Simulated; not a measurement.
## TlS (Pm-3m): a soft mode frozen in

Which phase does TlS (Pm-3m) fall into along its unstable mode, and how much energy does it gain?

Program: an electronic-structure code. Level of theory: DFT LDA, scalar-relativistic, plane waves, norm-conserving pseudopotentials. Results are calculated unless marked as measured.

**1. The starting structure**

It takes space group Pm-3m (No. 221, cubic). The conventional cell has a = 3.475 Å, b = 3.475 Å, c = 3.475 Å, α = 90.00°, β = 90.00°, γ = 90.00°. Nearest to Tl lie 8 S at 3.01 Å. Nearest to S lie 8 Tl at 3.01 Å. Farther neighbours and most contacts between anions are not listed.

As a file:

```cif
data_structure
_symmetry_space_group_name_H-M 'P 1'
_symmetry_Int_Tables_number 1
_cell_length_a 3.4754
_cell_length_b 3.4754
_cell_length_c 3.4754
_cell_angle_alpha 90.000
_cell_angle_beta 90.000
_cell_angle_gamma 90.000
_cell_volume 41.98
loop_
_atom_site_label
_atom_site_type_symbol
_atom_site_fract_x
_atom_site_fract_y
_atom_site_fract_z
_atom_site_occupancy
Tl1 Tl 0.50000 0.50000 0.50000 1
S2 S 0.00000 0.00000 0.00000 1
```

**2. Response at finite wavevector**

The cell comes from relaxations at this level that are not shown. Stability and thermal properties need the whole zone. Linear response on a 4×4×4 q mesh gives force constants as far as a supercell of that size would.

input.yaml reads:

```yaml
crystal:
  lattice:
    - [3.4754270831, 0.0, 0.0]
    - [0.0, 3.4754270831, 0.0]
    - [0.0, 0.0, 3.4754270831]
  atoms:
    - { symbol: Tl, position: [0.5, 0.5, 0.5] }
    - { symbol: S, position: [0.0, 0.0, 0.0] }
kpoints:
  mp_grid: { grid: [12, 12, 12] }
hamiltonian:
  xc: lda
  pseudopotentials: { kind: nc }
scf:
  occupations: { method: methfessel_paxton, width: 0.15 }
output:
  eigenvalues: true
phonons:
  method: dfpt
  qmesh: [4, 4, 4]
  temperatures: { t_max: 1000, t_step: 50 }
  qpath:
    path:
      - [[0.0, 0.0, 0.0], [0.0, 0.5, 0.0], [0.5, 0.5, 0.0], [0.0, 0.0, 0.0], [0.5, 0.5, 0.5], [0.0, 0.5, 0.0]]
      - [[0.5, 0.5, 0.5], [0.5, 0.5, 0.0]]
    npoints: 10
```

Started as:

```sh
$ dft run input.yaml --threads 4 --pin off --max-ram 7168MiB --backend cpu --events-out ev --progress --plain --runs-dir out
```

Log:

```text
Engine: dft, aarch64-unknown-linux-gnu
Pseudopotentials: kind: nc
Pseudopotential: Tl, nc, valence charge 13, recommended cutoff 843.552974 eV (normal), Tl.nc.paw (PseudoDojo's, or run here from an input of PseudoDojo's: the run reads no file of this project's for it)
Pseudopotential: S, nc, valence charge 6, recommended cutoff 734.707429 eV (normal), S.nc.paw (PseudoDojo's, or run here from an input of PseudoDojo's: the run reads no file of this project's for it)
Functional definition: SPW92
  exchange = slater_x
  correlation = pw_c
Crystal: 2 atoms, lattice volume = 41.978 Å³
Basis set: ecut = 843.552974 eV, 2325 PW (Γ), exchange–correlation on 72×72×72 points (8 copies of the dense FFT grid, shifted against one another)
Bands: 14, of which v1, the nominal top of the filled ones, is band 10 counted from 1 (9 counted from 0)
Symmetry: 48 space group operations
k-points: 84 of 1728
Non-local potential: Tl, projectors of the file, l = 0: 2, l = 1: 2, l = 2: 2
Non-local potential: S, projectors of the file, l = 0: 2, l = 1: 2, l = 2: 2
Initial density: superposition of atomic densities (chi_scale 0.1, normalization cell, long waves kept (reshape's long-wave potential 0.00 eV rms))
Initial wavefunctions: pseudopotential atomic-orbital guess
Functional: x = slater, c = lda
SCF iter   1: F=—  HF=-1952.048578 eV  |F-HF|=—  |Δ(HF+E_count)|=         —  Δρ=1.80e-2  dr2=1.24e-1  ethr=3.10e-3  ⟨swp⟩=6.5  Hψ=7677  notcnv=0
preconditioner: auto → none  [metal: Δε(μ)=0.034 eV  Ē_g=13.921 eV  σ=0.150 eV  W_gap=0.19  n_scr=6 (ndim 8)  ℏωp=25.0 eV  f_vac=0.000  D(μ)=1.34/eV (n_scr^D=6)  sad-step TF]
SCF iter   2: F=—  HF=-1952.015965 eV  |F-HF|=—  |Δ(HF+E_count)|=   3.26e-2  S|Δr|=    0.00e0  Δρ=8.42e-3  dr2=2.55e-2  ethr=6.55e-4  ⟨swp⟩=1.0  Hψ=1849  notcnv=0
SCF iter   3: F=—  HF=-1952.009236 eV  |F-HF|=—  |Δ(HF+E_count)|=   6.73e-3  S|Δr|=    0.00e0  Δρ=1.19e-3  dr2=5.18e-4  ethr=1.34e-4  ⟨swp⟩=2.4  Hψ=1861  notcnv=0
SCF iter   4: F=—  HF=-1952.009081 eV  |F-HF|=—  |Δ(HF+E_count)|=   1.55e-4  S|Δr|=    0.00e0  Δρ=3.15e-4  dr2=5.55e-5  ethr=2.73e-6  ⟨swp⟩=2.0  Hψ=1654  notcnv=0
SCF iter   5: F=—  HF=-1952.009064 eV  |F-HF|=—  |Δ(HF+E_count)|=   1.66e-5  S|Δr|=    0.00e0  Δρ=4.60e-5  dr2=8.73e-7  ethr=2.92e-7  ⟨swp⟩=2.1  Hψ=1627  notcnv=0
SCF iter   6: F=—  HF=-1952.009065 eV  |F-HF|=—  |Δ(HF+E_count)|=   6.01e-7  S|Δr|=    0.00e0  Δρ=7.27e-6  dr2=8.08e-9  ethr=4.60e-9  ⟨swp⟩=2.5  Hψ=1980  notcnv=0
SCF iter   7: F=—  HF=-1952.009065 eV  |F-HF|=—  |Δ(HF+E_count)|=  6.89e-10  S|Δr|=    0.00e0  Δρ=4.76e-7  dr2=5.45e-11  ethr=4.26e-11  ⟨swp⟩=2.5  Hψ=2042  notcnv=0
SCF iter   8: F=-1952.009065 eV  HF=-1952.009065 eV  |F-HF|=4.55e-13  |Δ(HF+E_count)|=  1.07e-11  S|Δr|=    0.00e0  Δρ=2.24e-8  dr2=1.12e-13  ethr=1.00e-12  ⟨swp⟩=9.2  Hψ=7472  notcnv=0
SCF 1 converged in 8 iterations: F = -1952.009065 eV  dr2 = 1.12e-13
phonons: the bands overlap, so this run is a metal and interpolates without the dipole-dipole term. If the crystal is really an insulator or semiconductor, its LO-TO splitting is missing
NSCF: frozen V_eff on 84 k-points
WARN: eigensolver did not converge in 17 slots of this pass, the one above among them; of largest residual over every band (k=75): 1 band(s) unlocked (lowest unlocked band 13, counted from 0; max residual 3.66e-2 eV among the unlocked bands, 3.66e-2 eV over every band); of lowest unlocked band (k=1): band 13
NSCF: frozen V_eff on 196 k-points
DFPT response loops at q = (0, 0, 0) (fractional): preconditioner auto → Kerker (q_TF=auto, 2.391 Å⁻¹) (partly filled bands, converged f_vac=0.000); β = 1.00, the filter's whole step (`scf.mixing.beta` (0.50) is not read by the response loops under this deck's `scf.mixing.preconditioner`; to damp them name `kerker` or `kerker_dos`, under which they read `scf.mixing.beta`, and type it under 1.00, their step now; both keys bind the ground state too); Broyden in place of MSR1
NSCF: frozen V_eff on 1176 k-points
DFPT response loops at q = (0, 0, 0.25) (fractional): mixed as the last ones told, above
NSCF: frozen V_eff on 686 k-points
DFPT response loops at q = (0, 0, -0.5) (fractional): mixed as the last ones told, above
NSCF: frozen V_eff on 2016 k-points
DFPT response loops at q = (0, 0.25, 0.25) (fractional): mixed as the last ones told, above
NSCF: frozen V_eff on 1176 k-points
DFPT response loops at q = (0, 0.25, -0.5) (fractional): mixed as the last ones told, above
NSCF: frozen V_eff on 686 k-points
DFPT response loops at q = (0, -0.5, -0.5) (fractional): mixed as the last ones told, above
NSCF: frozen V_eff on 1872 k-points
DFPT response loops at q = (0.25, 0.25, 0.25) (fractional): mixed as the last ones told, above
NSCF: frozen V_eff on 2016 k-points
DFPT response loops at q = (0.25, 0.25, -0.5) (fractional): mixed as the last ones told, above
NSCF: frozen V_eff on 1176 k-points
DFPT response loops at q = (0.25, -0.5, -0.5) (fractional): mixed as the last ones told, above
NSCF: frozen V_eff on 392 k-points
DFPT response loops at q = (-0.5, -0.5, -0.5) (fractional): mixed as the last ones told, above
SCF converged after 8 iterations
Stability not checked: this state was not tested for a lower state beside it, because cold or Methfessel-Paxton smearing, or corrected tetrahedra, fill the levels in a way that the test cannot read (fill_not_monotonic; see scf.lower_state_search)
Free energy (F): -1952.009065 eV
Harris-Foulkes:  -1952.009065 eV  (|F-HF|=4.55e-13)
Internal energy: -1952.008044 eV  (E = F + TS)
E sigma→0 (E₀):  -1952.008810 eV
Entropy (-TS):   -0.001021 eV (-0.510 meV/atom)
Fermi energy:    9.698685 eV
--- Per-component energies (eV) ---
  E_band       = 36.346974
  E_kinetic    = 960.582042
  E_local      = -887.962983  (includes V_loc(G=0)·N_el)
  E_nonlocal   = -245.827711
  E_hartree    = 287.539207
  E_xc         = -602.213426
  E_vxc        = -365.522792  (∫ρ·V_xc dr)
  E_ewald      = -1464.125174
  E_smearing   = -0.001021  (= −TS)
  E_closure    = -0.000000  (closes the sum)
  Σ components = -1952.009065   (vs F -1952.009065, Δ=0.00e0)
--- Band table (eV; the first three rows and the last of 84) ---
  k-point 0: bands = [... 6 lower, 5.7504, 8.4466, 8.4466, 8.4466, 16.3605, 16.3605, 19.5646, 19.5646]
  k-point 1: bands = [... 6 lower, 5.4450, 8.5166, 8.5166, 8.6265, 16.3841, 16.4735, 19.2328, 19.2328]
  k-point 2: bands = [... 6 lower, 4.7354, 8.7156, 8.7156, 9.0294, 16.2982, 16.4517, 18.4427, 18.4427]
  k-point 83: bands = [... 6 lower, 7.7564, 7.7731, 7.7731, 7.7731, 10.6815, 10.6815, 10.6815, 26.1074]
--- Phonons (Γ-DFPT): 2 representative perturbations + reference (Σ response iterations 4) ---
  ASR residual: 7.164e-5 → 0.000e0 eV/Å²; symmetrization residual: 1.541e-6 eV/Å²
  ASR residual per site (eV/Å²): 5.40e-5 7.16e-5
  Γ frequencies (cm⁻¹): 0.00 0.00 0.00 64.47 64.47 64.47
--- Phonons (arbitrary-q DFPT): 10 irreducible q on the 4×4×4 mesh ---
  q = [0.0000, 0.0000, 0.0000] (star 1, of the zone-centre solve; hermiticity 7.28e-6, symmetrization 5.65e-14): -0.00 -0.00 0.00 64.47 64.47 64.47
  q = [0.0000, 0.0000, 0.2500] (star 6, 4 solved perturbations in 1848 linear systems a pass and spin channel, the states on 588 of 1728 k-point pairs; hermiticity 4.94e-7, symmetrization 1.96e-12, the responses' own estimated error 7.2e-5 eV/Å²): -52.18 -52.18 24.35 24.35 64.47 141.98
  q = [0.0000, 0.0000, -0.5000] (star 3, 4 solved perturbations in 1078 linear systems a pass and spin channel, the states on 343 of 1728 k-point pairs; hermiticity 2.99e-13, symmetrization 1.37e-12, the responses' own estimated error 7.3e-5 eV/Å²): -50.21 -50.21 25.64 25.64 89.45 147.34
  q = [0.0000, 0.2500, 0.2500] (star 12, 4 solved perturbations in 3108 linear systems a pass and spin channel, the states on 1008 of 1728 k-point pairs; hermiticity 6.80e-7, symmetrization 1.65e-12, the responses' own estimated error 7.1e-5 eV/Å²): -104.79 20.31 48.51 67.57 118.01 156.59
  q = [0.0000, 0.2500, -0.5000] (star 12, 6 solved perturbations on 588 of 1728 k-point pairs; hermiticity 6.76e-7, symmetrization 5.82e-14, the responses' own estimated error 7.0e-5 eV/Å²): -109.02 18.01 49.32 79.64 145.76 163.54
  q = [0.0000, -0.5000, -0.5000] (star 3, 4 solved perturbations in 1078 linear systems a pass and spin channel, the states on 343 of 1728 k-point pairs; hermiticity 9.28e-7, symmetrization 1.02e-12, the responses' own estimated error 7.8e-5 eV/Å²): -129.75 -12.35 65.83 65.83 195.79 195.79
  q = [0.2500, 0.2500, 0.2500] (star 8, 2 solved perturbations on 936 of 1728 k-point pairs; hermiticity 5.85e-7, symmetrization 3.50e-12, the responses' own estimated error 7.2e-5 eV/Å²): 51.86 51.86 62.83 114.07 148.19 148.19
  q = [0.2500, 0.2500, -0.5000] (star 12, 4 solved perturbations in 3108 linear systems a pass and spin channel, the states on 1008 of 1728 k-point pairs; hermiticity 6.69e-7, symmetrization 8.48e-13, the responses' own estimated error 7.6e-5 eV/Å²): 46.06 55.82 75.09 131.12 133.09 167.38
  q = [0.2500, -0.5000, -0.5000] (star 6, 4 solved perturbations in 1848 linear systems a pass and spin channel, the states on 588 of 1728 k-point pairs; hermiticity 8.22e-7, symmetrization 1.87e-12, the responses' own estimated error 7.7e-5 eV/Å²): 52.40 69.02 69.02 134.13 182.98 182.98
  q = [-0.5000, -0.5000, -0.5000] (star 1, 2 solved perturbations on 196 of 1728 k-point pairs; hermiticity 1.36e-12, symmetrization 1.36e-12, the responses' own estimated error 7.0e-5 eV/Å²): 72.38 72.38 72.38 183.81 183.81 183.81
  sum rule: each row above includes the acoustic sum rule's correction from the zone centre's row sums; it moved no ω² by more than (0.78 cm⁻¹)²
  mesh force constants: q→R imaginary residual 2.02e-18; ASR residual 7.164e-5 → 0.000e0 eV/Å²; symmetrization residual 1.554e-15 eV/Å²
  interpolated dispersion: 62 rows × 6 modes
  density of states and harmonic sums: on the 20×20×20 q-mesh, interpolated from the force constants of a 4×4×4 supercell (no non-analytic term)
  largest difference from the sums on the solved wave vectors: F 6.13e-2 eV, S 7.51e-5 and C_V 2.21e-5 eV/K
  zero-point energy: 0.029769 eV/cell   skipped modes (ω ≤ 0): 197, of them read as no rigid motion or as one in doubt: 194 (6.360e-1 modes/cell left out, lowest -129.75 cm⁻¹)   left out of the sums: 1.06e-1 of the cell's modes: C_V's classical limit lies that fraction below 3 k_B per atom; for a crystal, a wire or a layer, F and S can be off by more, and a phonons.interpolated_qmesh denser along its periods is the remedy for the sampling
```

The job ended after 5.9 min (4 threads of Arm Neoverse V2, shared host; peak memory 3.1 GiB; 23 min of CPU time).

In the SCF lines HF is the Harris–Foulkes energy and dr2 the Hartree energy of the density residual, in eV; the loop may stop once dr2 is under the threshold and the program's other checks hold. Hψ counts applications of the Hamiltonian.

This step gave:

```yaml
volume_per_atom: 20.99 Å³
gap_on_the_k_mesh: 0 eV
sum_rule_residual_before_enforcement: 7.16e-5 eV/Å²
lowest_frequency_on_the_path: -129.8 cm⁻¹
point_group: m-3m
highest_frequency_on_the_path_or_at_a_solved_wavevector: 195.8 cm⁻¹
highest_optical_mode_at_the_zone_centre_no_lo_to_term: 64.47 cm⁻¹
lowest_optical_zone_centre_mode: 64.47 cm⁻¹
lowest_mode_on_the_q_mesh_acoustic_modes_at_gamma_apart: -129.8 cm⁻¹
```

Frequencies (cm⁻¹) solved at each irreducible wavevector; negative means imaginary. Frequencies by wavevector, by row:

| q in reciprocal lattice units | star | mode 1 | mode 2 | mode 3 | mode 4 | mode 5 | mode 6 |
| --- | --- | --- | --- | --- | --- | --- | --- |
| 0 0 0 | 1 | 0 | 0 | 0 | 64.5 | 64.5 | 64.5 |
| 0 0 0.25 | 6 | -52.2 | -52.2 | 24.4 | 24.4 | 64.5 | 142 |
| 0 0 -0.5 | 3 | -50.2 | -50.2 | 25.6 | 25.6 | 89.5 | 147.3 |
| 0 0.25 0.25 | 12 | -104.8 | 20.3 | 48.5 | 67.6 | 118 | 156.6 |
| 0 0.25 -0.5 | 12 | -109 | 18 | 49.3 | 79.6 | 145.8 | 163.5 |
| 0 -0.5 -0.5 | 3 | -129.8 | -12.3 | 65.8 | 65.8 | 195.8 | 195.8 |
| 0.25 0.25 0.25 | 8 | 51.9 | 51.9 | 62.8 | 114.1 | 148.2 | 148.2 |
| 0.25 0.25 -0.5 | 12 | 46.1 | 55.8 | 75.1 | 131.1 | 133.1 | 167.4 |
| 0.25 -0.5 -0.5 | 6 | 52.4 | 69 | 69 | 134.1 | 183 | 183 |
| -0.5 -0.5 -0.5 | 1 | 72.4 | 72.4 | 72.4 | 183.8 | 183.8 | 183.8 |

Interpolated from a 4×4×4 q mesh. Phonon branches along the path, in cm⁻¹:

| point | branch 1 | branch 2 | branch 3 | branch 4 | branch 5 | branch 6 |
| --- | --- | --- | --- | --- | --- | --- |
| Γ | 0 | 0 | 0 | 64 | 64 | 64 |
| halfway | -52 | -52 | 24 | 24 | 64 | 142 |
| X | -50 | -50 | 26 | 26 | 89 | 147 |
| halfway | -109 | 18 | 49 | 80 | 146 | 164 |
| M | -130 | -12 | 66 | 66 | 196 | 196 |
| halfway | -105 | 20 | 48 | 68 | 118 | 157 |
| Γ | 0 | 0 | 0 | 64 | 64 | 64 |
| halfway | 52 | 52 | 63 | 114 | 148 | 148 |
| R | 72 | 72 | 72 | 184 | 184 | 184 |
| halfway | 46 | 56 | 75 | 131 | 133 | 167 |
| X | -50 | -50 | 26 | 26 | 89 | 147 |
| jump to R | 72 | 72 | 72 | 184 | 184 | 184 |
| halfway | 52 | 69 | 69 | 134 | 183 | 183 |
| M | -130 | -12 | 66 | 66 | 196 | 196 |

The phonon branches as a text plot (rows in cm⁻¹):

```
    189 |             ****                    ***         *  ****
    175 |           **   ****              ***   ***       **
    162 |          **     *  *           ***      * **      *
    148 |   *******                     *          *  ****
    135 |                  ** *        * **         *        *
    121 |          *         * *
    108 |  *                         ** *            *
     94 | *    ****           * *                       **
     80 |     *   ***          *    *  *            ****
     67 |*  **       ********** ****    ************  *   *******
     53 | *         **    **** * * * ******        ***      **
     40 |  *      **          * *   ****            ****
     26 | * ********         ****  **                 ****    **
     13 |*          **   ****    * *
     -1 |*            *          **                             *
    -14 | *            **                                     *
    -28 |  *     *              *
    -42 |                                               *
    -55 |   ******             *                         *
    -69 |
    -82 |         *           *
    -96 |          *                                           *
   -109 |                  ***
   -123 |           *******                                     *
         Γ      X      M          Γ            R        X|R     M
```

Symmetry leaves 10 wavevectors to solve. The lowest mode among them, the acoustic zeros apart, lies at q = (0, -0.5, -0.5) and is imaginary, 129.8i cm⁻¹, so the energy falls along it.

**3. The mode frozen in, largest atomic shift 0 Å**

The mode followed lies at q = (0, -0.5, -0.5) with frequency 129.8i cm⁻¹, the softest among the wavevectors solved. At small amplitude the distorted cell has space group no. 129 by a symmetry search on the positions. The undistorted cell that holds it gives the zero of energy on the same k mesh.

System of this step: TlS. The structure is cubic, space group Pm-3m (No. 221). Conventional cell: a = 3.475 Å, b = 3.475 Å, c = 3.475 Å, α = 90.00°, β = 90.00°, γ = 90.00°. Nearest to Tl lie 8 S at 3.01 Å. Nearest to S lie 8 Tl at 3.01 Å. Farther neighbours and most contacts between anions are not listed.

input.yaml, the sections that differ from step 2:

```yaml
crystal:
  lattice:
    - [-3.4754270831, 0.0, 0.0]
    - [0.0, -3.4754270831, -3.4754270831]
    - [0.0, -3.4754270831, 3.4754270831]
  atoms:
    - { symbol: Tl, position: [0.5, 0.0, 0.5] }
    - { symbol: Tl, position: [0.5, 0.5, 0.0] }
    - { symbol: S, position: [0.0, 0.5, 0.5] }
    - { symbol: S, position: [0.0, 1.0, 0.0] }
kpoints:
  mp_grid: { grid: [12, 8, 8] }
output:
  forces: true
  stress: true
  eigenvalues: true
# hamiltonian, scf: as in step 2
# phonons: removed
```

Log:

```text
[...]
Crystal: 4 atoms, lattice volume = 83.957 Å³
Basis set: ecut = 843.552974 eV, 4685 PW (Γ)
Bands: 23, of which v1, the nominal top of the filled ones, is band 19 counted from 1 (18 counted from 0)
Symmetry: 32 space group operations
[...]
k-points: 105 of 768
[...]
--- Band table (eV; the first three rows and the last of 105) ---
  k-point 0: bands = [... 15 lower, 5.7498, 8.4589, 8.4594, 8.4594, 9.7332, 16.0909, 16.0909, 16.3643]
  k-point 1: bands = [... 15 lower, 6.7013, 8.3038, 8.5373, 8.8650, 9.7305, 15.6493, 16.1542, 16.4174]
  k-point 2: bands = [... 15 lower, 7.8907, 8.1780, 8.7541, 9.6987, 9.7068, 14.8203, 16.2657, 16.3303]
  k-point 104: bands = [... 15 lower, 5.3454, 5.5287, 5.5287, 9.7338, 9.7338, 16.0900, 16.0900, 16.0905]
[key lines of the parts left out:]
SCF converged after 6 iterations
Free energy (F): -3903.997450 eV
Fermi energy:    9.727003 eV
P = ⅓ Tr σ = -0.0190 GPa (-0.190 kbar)
```

It took 4.5 s on 4 threads; peak memory 0.63 GiB.

This step gave:

* pressure: -0.01898 GPa
* energy from the undistorted cell: 0 meV/atom

The run ends at a pressure of -0.02 GPa.

**4. The mode frozen in, largest atomic shift 0.45 Å**

The atoms are moved along the unstable eigenvector, the largest shift by 0.45 Å, with the cell fixed.

input.yaml, the sections that differ from step 3:

```yaml
crystal:
  lattice:
    - [-3.4754270831, 0.0, 0.0]
    - [0.0, -3.4754270831, -3.4754270831]
    - [0.0, -3.4754270831, 3.4754270831]
  atoms:
    - { symbol: Tl, position: [0.5, 0.0, 0.5] }
    - { symbol: Tl, position: [0.5, 0.5, 0.0] }
    - { symbol: S, position: [0.1294804895, 0.5, 0.5] }
    - { symbol: S, position: [-0.1294804895, 1.0, 0.0] }
# kpoints, hamiltonian, scf, output: as in step 3
```

Log:

```text
[...]
Crystal: 4 atoms, lattice volume = 83.957 Å³
Basis set: ecut = 843.552974 eV, 4685 PW (Γ)
Bands: 23, of which v1, the nominal top of the filled ones, is band 19 counted from 1 (18 counted from 0)
Symmetry: 16 space group operations
[...]
k-points: 105 of 768
[...]
--- Band table (eV; the first three rows and the last of 105) ---
  k-point 0: bands = [... 15 lower, 5.9399, 8.1573, 8.1573, 9.1505, 9.6116, 15.2955, 16.4628, 16.6211]
  k-point 1: bands = [... 15 lower, 6.6321, 8.0250, 8.5390, 9.1800, 9.7399, 15.1303, 16.4926, 16.6334]
  k-point 2: bands = [... 15 lower, 7.6638, 8.1073, 9.0077, 9.2686, 10.2812, 14.7898, 16.0243, 16.5040]
  k-point 104: bands = [... 15 lower, 5.5786, 5.5926, 5.5926, 10.6263, 10.6263, 15.3591, 15.3591, 15.9277]
[key lines of the parts left out:]
SCF converged after 7 iterations
Free energy (F): -3904.141664 eV
Fermi energy:    10.239178 eV
P = ⅓ Tr σ = 3.1898 GPa (31.898 kbar)
```

Run time: 5.2 s. Hardware: 4 threads; peak memory 0.63 GiB; 20 s of CPU time.

This step gave:

```
pressure                         : 3.190 GPa
energy from the undistorted cell : -35.92 meV/atom
```

The energy, extrapolated to zero smearing, is -35.92 meV/atom against the undistorted cell.

The run ends at a pressure of 3.19 GPa, with forces up to 0.059 eV/Å.

**5. Energy along the mode, all amplitudes (two of the runs are shown above)**

An imaginary frequency means negative curvature, so the energy should fall and then rise again as anharmonic terms take over.

This step gave:

- depth at the lowest point sampled: 35.92 meV/atom
- largest atomic shift at that point: 0.45 Å

The energy from the parent by largest atomic shift:

| largest atomic shift (Å) | energy from the parent (meV/atom) |
| --- | --- |
| 0.000 | 0 |
| 0.040 | -0.975 |
| 0.080 | -3.84 |
| 0.140 | -11.1 |
| 0.220 | -22.9 |
| 0.320 | -34.0 |
| 0.450 | -35.9 |
| 0.600 | -23.5 |

Displacement at unit largest shift by atom:

| atom | x (Å) | y (Å) | z (Å) | size |
| --- | --- | --- | --- | --- |
| Tl1 | 0.00 | 0.00 | 0.00 | 0.00 |
| Tl2 | 0.00 | 0.00 | 0.00 | 0.00 |
| S3 | -1.00 | 0.00 | 0.00 | 1.00 |
| S4 | 1.00 | 0.00 | 0.00 | 1.00 |

The lowest of the steps tried is at 0.45 Å, 35.9 meV/atom below the parent; the bottom of the well need not coincide with a step.

[end of part 1 of 2]

[Logs are printed without paths, hosts, clocks, repeated set-up lines and the standing remarks that a program may print on its own settings, such as how far it seeks lower states.]

[Hosts, paths, dates, database ids (printed as entryN), source tags and the programs' standing remarks are cut or masked in the printed files.]
